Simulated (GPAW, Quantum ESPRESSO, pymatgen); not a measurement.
# How much do settings move the PBEsol cell of TiSb2?

A determination of TiSb2 (doi:10.1021/ic070284p, 2007; from the Crystallography Open Database) has the symmetry I4/mcm by its coordinates and, in the standard setting, a = 6.6600 Å, c = 5.8180 Å, at 293 K. Of 1 other database entry left by a screen for date, conditions and known doubts (one for each paper, copies merged, outliers from papers on other subjects dropped), 1 agrees within 0.3 % on the edges; its volume differs by -0.4 %. The calculations give a static lattice, without the thermal and zero-point expansion that the measured cell holds, so a cell somewhat smaller than measured can be the better one. Before PBEsol is judged against this, how far do numerical settings move its result?

Main program and level: Quantum ESPRESSO 7.5; plane-wave DFT, scalar-relativistic, without spin-orbit coupling; levels PBEsol, program as each step says.

## 1. Starting point

Symmetry: I4/mcm, No. 140, tetragonal system. The conventional cell has a = 6.660 Å, b = 6.660 Å, c = 5.818 Å, α = 90.00°, β = 90.00°, γ = 90.00°. Nearest to Ti lie 2 Ti at 2.91 Å and 8 Sb at 2.92 Å. Sb has 1 Sb at 2.85 Å and 4 Ti at 2.92 Å nearest. Farther neighbours are not listed.

## 2. PBEsol, the base run (Quantum ESPRESSO, GBRV 1.5 ultrasoft)

PBEsol is the base level; it sets the cell against which the other runs are read. The cutoff is 544 eV.

pw.in reads:

```
&control
  calculation = 'vc-relax'
  pseudo_dir = './'
  outdir = './tmp'
  disk_io = 'none'
  tstress = .true.
  tprnfor = .true.
  forc_conv_thr = 3.89e-04
  etot_conv_thr = 1.0e-4
  nstep = 60
/
&system
  ibrav = 0
  nat = 6
  ntyp = 2
  ecutwfc = 40
  ecutrho = 240
  occupations = 'smearing'
  smearing = 'fd'
  degauss = 0.00367
/
&electrons
  conv_thr = 3.0e-08
  mixing_beta = 0.4
  electron_maxstep = 120
/
&ions
/
&cell
  press_conv_thr = 0.15
/
ATOMIC_SPECIES
  Ti 47.867 ti_pbesol_v1.4.uspp.F.UPF
  Sb 121.760 sb_pbesol_v1.4.uspp.F.UPF
CELL_PARAMETERS angstrom
  -3.33000000 3.33000000 2.90900000
  3.33000000 -3.33000000 2.90900000
  3.33000000 3.33000000 -2.90900000
ATOMIC_POSITIONS crystal
  Ti 0.25000000 0.25000000 0.00000000
  Ti 0.75000000 0.75000000 0.00000000
  Sb 0.65156000 0.15156000 0.80312000
  Sb 0.15156000 0.34844000 0.50000000
  Sb 0.34844000 0.84844000 0.19688000
  Sb 0.84844000 0.65156000 0.50000000
K_POINTS automatic
  8 8 8 0 0 0
```

Started as:

```console
OMP_NUM_THREADS=1 mpirun -n 4 pw.x -nk 4 -in pw.in > pw.x.log
```

What it wrote:

```text
Program PWSCF v.7.5 starts

     This program is part of the open-source Quantum ESPRESSO suite
     for quantum simulation of materials; please cite
         "P. Giannozzi et al., J. Phys.:Condens. Matter 21 395502 (2009);
         "P. Giannozzi et al., J. Phys.:Condens. Matter 29 465901 (2017);
         "P. Giannozzi et al., J. Chem. Phys. 152 154105 (2020);
          URL
     in publications or presentations arising from this work. More details at

     Parallel version (MPI & OpenMP), running on       4 processor cores
     Number of MPI processes:                 4
     Threads/MPI process:                     1

     MPI processes distributed on     1 nodes
     33144 MiB available memory on the printing compute node when the environment starts

     Current dimensions of program PWSCF are:
     Max number of different atomic species (ntypx) = 10
     Max number of k-points (npk) =  40000
     Max angular momentum in pseudopotentials (lmaxx) =  4
     Message from routine setup:
     using ibrav=0 with symmetry is DISCOURAGED, use correct ibrav instead

     K-points division:     npool     =       4
     Subspace diagonalization in iterative solution of the eigenvalue problem:
     a serial algorithm will be used

     G-vector sticks info
     --------------------
     sticks:   dense  smooth     PW     G-vecs:    dense   smooth      PW
     Sum        1865    1237    409                54587    29683    5577

     Using Slab Decomposition

     bravais-lattice index     =            0
     lattice parameter (alat)  =      10.4603  a.u.
     unit-cell volume          =     870.7406 (a.u.)^3
     number of atoms/cell      =            6
     number of atomic types    =            2
     number of electrons       =        84.00
     number of Kohn-Sham states=           50
     kinetic-energy cutoff     =      40.0000  Ry
     charge density cutoff     =     240.0000  Ry
     scf convergence threshold =      3.0E-08
     mixing beta               =       0.4000
     number of iterations used =            8  plain     mixing
     energy convergence thresh.=      1.0E-04
     force convergence thresh. =      3.9E-04
     press convergence thresh. =      1.5E-01
     Exchange-correlation= SLA  PW   PSX  PSC
                           (   1   4  10   8   0   0   0)
     nstep                     =           60

     celldm(1)=  10.460292  celldm(2)=   0.000000  celldm(3)=   0.000000
     celldm(4)=   0.000000  celldm(5)=   0.000000  celldm(6)=   0.000000

     crystal axes: (cart. coord. in units of alat)
               a(1) = (  -0.601588   0.601588   0.525532 )
               a(2) = (   0.601588  -0.601588   0.525532 )
               a(3) = (   0.601588   0.601588  -0.525532 )

     reciprocal axes: (cart. coord. in units 2 pi/alat)
               b(1) = ( -0.000000  0.831133  0.951418 )
               b(2) = (  0.831133 -0.000000  0.951418 )
               b(3) = (  0.831133  0.831133  0.000000 )

     PseudoPot. # 1 for Ti read from file:
     ./ti_pbesol_v1.4.uspp.F.UPF
     Pseudo is Ultrasoft + core correction, Zval = 12.0
     Generated by new atomic code, or converted to UPF format
     Using radial grid of  851 points,  6 beta functions with:
                l(1) =   0
                l(2) =   0
                l(3) =   1
                l(4) =   1
                l(5) =   2
                l(6) =   2
     Q(r) pseudized with  6 coefficients,  rinner =    1.000   1.000   1.000
                                                       1.000   1.000

     PseudoPot. # 2 for Sb read from file:
     ./sb_pbesol_v1.4.uspp.F.UPF
     Pseudo is Ultrasoft + core correction, Zval = 15.0
     Generated by new atomic code, or converted to UPF format
     Using radial grid of  891 points,  6 beta functions with:
                l(1) =   0
                l(2) =   0
                l(3) =   1
                l(4) =   1
[...]
Q(r) pseudized with  8 coefficients,  rinner =    1.350   1.350   1.350
                                                       1.350   1.350

     atomic species   valence    mass     pseudopotential
     Ti               12.00    47.86700     Ti( 1.00)
     Sb               15.00   121.76000     Sb( 1.00)

     16 Sym. Ops., with inversion, found ( 8 have fractional translation)

   Cartesian axes

     site n.     atom                  positions (alat units)
         1        Ti     tau(   1) = (   0.0000000   0.0000000   0.2627658  )
         2        Ti     tau(   2) = (  -0.0000000   0.0000000   0.7882973  )
         3        Sb     tau(   3) = (   0.1823534   0.7839416   0.0000000  )
         4        Sb     tau(   4) = (   0.4192348   0.1823534   0.0000000  )
         5        Sb     tau(   5) = (   0.4192348  -0.1823534   0.5255315  )
         6        Sb     tau(   6) = (   0.1823534   0.4192348   0.5255315  )

     number of k points=    59  Fermi-Dirac smearing, width (Ry)=  0.0037
     [... k-point list left out ...]

     Dense  grid:    54587 G-vectors     FFT dimensions: (  54,  54,  54)

     Smooth grid:    29683 G-vectors     FFT dimensions: (  48,  48,  45)

     Estimated max dynamical RAM per process >     133.67 MB

     Estimated total dynamical RAM >     494.69 MB

     Check: negative core charge=   -0.000006

[...]
Pseudo is Ultrasoft + core correction, Zval = 12.0
     Generated by new atomic code, or converted to UPF format
     Using radial grid of  851 points,  6 beta functions with:
[...]
Q(r) pseudized with  6 coefficients,  rinner =    1.000   1.000   1.000
                                                       1.000   1.000

     PseudoPot. # 2 for Sb read from file:
     ./sb_pbesol_v1.4.uspp.F.UPF
     Pseudo is Ultrasoft + core correction, Zval = 15.0
     Generated by new atomic code, or converted to UPF format
     Using radial grid of  891 points,  6 beta functions with:
[...]
l(2) =   0
                l(3) =   1
                l(4) =   1
                l(5) =   2
                l(6) =   2
     Q(r) pseudized with  8 coefficients,  rinner =    1.350   1.350   1.350
                                                       1.350   1.350

     atomic species   valence    mass     pseudopotential
     Ti               12.00    47.86700     Ti( 1.00)
     Sb               15.00   121.76000     Sb( 1.00)

     16 Sym. Ops., with inversion, found ( 8 have fractional translation)

   Cartesian axes

     site n.     atom                  positions (alat units)
         1        Ti     tau(   1) = (  -0.0000000   0.0000000   0.2581187  )
         2        Ti     tau(   2) = (  -0.0000000   0.0000000   0.7743562  )
         3        Sb     tau(   3) = (   0.1834602   0.7830701   0.0000000  )
         4        Sb     tau(   4) = (   0.4161498   0.1834602   0.0000000  )
         5        Sb     tau(   5) = (   0.4161498  -0.1834602   0.5162375  )
         6        Sb     tau(   6) = (   0.1834602   0.4161498   0.5162375  )

     number of k points=    59  Fermi-Dirac smearing, width (Ry)=  0.0037
     [... k-point list left out ...]

     Dense  grid:    53419 G-vectors     FFT dimensions: (  54,  54,  54)

     Smooth grid:    29097 G-vectors     FFT dimensions: (  48,  48,  45)

     Estimated max dynamical RAM per process >     131.83 MB

     Estimated total dynamical RAM >     488.21 MB

     Check: negative core charge=   -0.000006

     Initial potential from superposition of free atoms

     starting charge      77.9999, renormalised to      84.0000

[...]
Starting wfcs are   56 randomized atomic wfcs

[...]
per-process dynamical memory:    92.2 Mb

     Self-consistent Calculation

[...]
c_bands:  1 eigenvalues not converged
     c_bands:  2 eigenvalues not converged
     c_bands:  1 eigenvalues not converged
[...]
total energy              =    -976.89937357 Ry
[...]
iteration # 10     ecut=    40.00 Ry     beta= 0.40
     Davidson diagonalization with overlap
     ethr =  3.75E-08,  avg # of iterations =  4.1

[...]
total cpu time spent up to now is      654.2 secs

     total energy              =    -976.89937752 Ry
     estimated scf accuracy    <       0.00000013 Ry

     iteration # 11     ecut=    40.00 Ry     beta= 0.40
     Davidson diagonalization with overlap
     ethr =  1.57E-10,  avg # of iterations =  4.9

[...]
total cpu time spent up to now is      661.6 secs

     total energy              =    -976.89937760 Ry
     estimated scf accuracy    <          7.6E-09 Ry

     iteration # 12     ecut=    40.00 Ry     beta= 0.40
     Davidson diagonalization with overlap
     ethr =  9.04E-12,  avg # of iterations =  5.7

     negative rho (up, down):  1.319E-03 0.000E+00

     total cpu time spent up to now is      670.5 secs

     total energy              =    -976.89937759 Ry
     estimated scf accuracy    <       0.00000017 Ry

     iteration # 13     ecut=    40.00 Ry     beta= 0.40
     Davidson diagonalization with overlap
     ethr =  9.04E-12,  avg # of iterations =  4.9

     negative rho (up, down):  1.319E-03 0.000E+00

     total cpu time spent up to now is      677.9 secs

     total energy              =    -976.89937760 Ry
     estimated scf accuracy    <          8.8E-09 Ry

     iteration # 14     ecut=    40.00 Ry     beta= 0.40
     Davidson diagonalization with overlap
     ethr =  9.04E-12,  avg # of iterations =  3.9

     negative rho (up, down):  1.319E-03 0.000E+00

     total cpu time spent up to now is      684.1 secs

     End of self-consistent calculation
     [... eigenvalues left out ...]
     the Fermi energy is    14.1204 ev

!    total energy              =    -976.89937760 Ry
     estimated scf accuracy    <          2.8E-12 Ry
     smearing contrib. (-TS)   =      -0.00096072 Ry
     internal energy E=F+TS    =    -976.89841688 Ry

     The total energy is F=E-TS. E is the sum of the following terms:
     one-electron contribution =    -331.21098292 Ry
     hartree contribution      =     216.52697701 Ry
     xc contribution           =    -210.64488809 Ry
     ewald contribution        =    -651.56952289 Ry

     convergence has been achieved in  14 iterations

     negative rho (up, down):  1.319E-03 0.000E+00

     Forces acting on atoms (cartesian axes, Ry/au):

[...]
atom    2 type  1   force =    -0.00000000   -0.00000000   -0.00000000
     atom    3 type  2   force =     0.00000674    0.00000674    0.00000000
     atom    4 type  2   force =    -0.00000674    0.00000674    0.00000000
     atom    5 type  2   force =    -0.00000674   -0.00000674    0.00000000
     atom    6 type  2   force =     0.00000674   -0.00000674   -0.00000000

     Total force =     0.000019     Total SCF correction =     0.000002
     SCF correction compared to forces is large: reduce conv_thr to get better values

     Computing stress (Cartesian axis) and pressure

     negative rho (up, down):  1.319E-03 0.000E+00
          total   stress  (Ry/bohr**3)                   (kbar)     P=        0.25
   0.00000118  -0.00000000   0.00000000            0.17       -0.00        0.00
  -0.00000000   0.00000118   0.00000000           -0.00        0.17        0.00
   0.00000000   0.00000000   0.00000283            0.00        0.00        0.42

     Message from routine punch:
     Nothing written, as per user request (disk_io='none')

     [... timings left out ...]
=------------------------------------------------------------------------------=
   JOB DONE.
=------------------------------------------------------------------------------=
```

Wall time 11 min (4 MPI ranks of Arm Neoverse V1, shared host); peak memory 0.65 GiB.

Step by step:

| step | energy less that of the first step (eV) | largest force (eV/Å) | volume (Å³) |
| --- | --- | --- | --- |
| 1 | 0.0000 | 0.1702 | 129.03 |
| 2 | -0.0173 | 0.1313 | 127.65 |
| 3 | -0.0276 | 0.0593 | 125.93 |
| 4 | -0.0287 | 0.0282 | 125.75 |
| 5 | -0.0296 | 0.0067 | 125.75 |
| 6 | -0.0299 | 0.0182 | 125.89 |
| 7 | -0.0299 | 0.0144 | 125.94 |
| 8 | -0.0299 | 0.0057 | 125.95 |
| 9 | -0.0299 | 0.0010 | 125.93 |
| 10 | -0.0299 | 0.0001 | 125.92 |
| 11 | -0.0292 | 0.0002 | 125.92 |

| conventional cell, symmetrised | before | after | change |
| --- | --- | --- | --- |
| a (Å) | 6.660 | 6.638 | -0.3 % |
| b (Å) | 6.660 | 6.638 | -0.3 % |
| c (Å) | 5.818 | 5.715 | -1.8 % |
| volume (Å³/atom) | 21.51 | 20.99 | -2.4 % |

The atoms that moved most (Å, as changes of fractional coordinates times the final cell):

| atom | dx | dy | dz | length |
| --- | --- | --- | --- | --- |
| Sb3 | 0.009 | 0.009 | 0.000 | 0.013 |
| Sb4 | -0.009 | 0.009 | 0.000 | 0.013 |
| Sb5 | -0.009 | -0.009 | 0.000 | 0.013 |
| Sb6 | 0.009 | -0.009 | 0.000 | 0.013 |

The relaxed structure:

```
Ti Sb
1.0
    -3.31905    3.31905    2.85755
     3.31905   -3.31905    2.85755
     3.31905    3.31905   -2.85755
Ti Sb
2 4
Direct
  0.25000 0.25000 0.00000
  0.75000 0.75000 0.00000
  0.65298 0.15298 0.80597
  0.15298 0.34702 0.50000
  0.34702 0.84702 0.19403
  0.84702 0.65298 0.50000
```

Quantum ESPRESSO ends a cell relaxation with one calculation on a basis chosen anew, whose energy isn't comparable with those of the walk. The program keeps the symmetry of the start, so no distortion to lower symmetry was tested.

Conventional cell: a = 6.6381 Å (-0.33 %), c = 5.7151 Å (-1.77 %); volume 20.986 Å³ an atom.

PBEsol: volume error -2.4 %.

## 3. PBEsol, k-mesh 4×4×4

This run takes the base input with another k-mesh, to see whether the cell has converged in Brillouin-zone sampling.

pw.in, as its differences from that of step 2:

```diff
@@ -46,2 +46,2 @@
 K_POINTS automatic
-  8 8 8 0 0 0
+  4 4 4 0 0 0
```

What it wrote:

```text
[banner, memory and clock lines left out]
Program PWSCF v.7.5 starts

          URL

     Message from routine setup:
     using ibrav=0 with symmetry is DISCOURAGED, use correct ibrav instead

     G-vector sticks info

     bravais-lattice index     =            0
     lattice parameter (alat)  =      10.4603  a.u.
     unit-cell volume          =     870.7406 (a.u.)^3
     number of atoms/cell      =            6
[...]
Computing stress (Cartesian axis) and pressure

     negative rho (up, down):  1.322E-03 0.000E+00
          total   stress  (Ry/bohr**3)                   (kbar)     P=        0.17
[...]
0.00000000   0.00000064  -0.00000000            0.00        0.09       -0.00
  -0.00000000  -0.00000000   0.00000209           -0.00       -0.00        0.31

     Message from routine punch:
     Nothing written, as per user request (disk_io='none')

     [... timings left out ...]
[key lines of the parts left out:]
!    total energy              =    -976.89808229 Ry
the Fermi energy is    14.0614 ev
convergence has been achieved in  15 iterations
```

Wall time 3.2 min (4 MPI ranks); peak memory 0.49 GiB; 13 min of CPU time.

Conventional cell: a = 6.6390 Å (-0.32 %), c = 5.7204 Å (-1.68 %); volume 21.011 Å³ an atom.

PBEsol, k-mesh 4×4×4: volume error -2.3 %, against -2.4 % for PBEsol; the edges move by 0.09 % at most.

[end of part 1 of 2]

[Logs are printed without paths, hosts, clocks, repeated set-up lines and the standing remarks that a program may print on its own settings, such as how far it seeks lower states.]

[Hosts, paths, dates, database ids (printed as entryN), source tags and the programs' standing remarks are cut or masked in the printed files.]

[Quantum ESPRESSO's closing line is left out.]
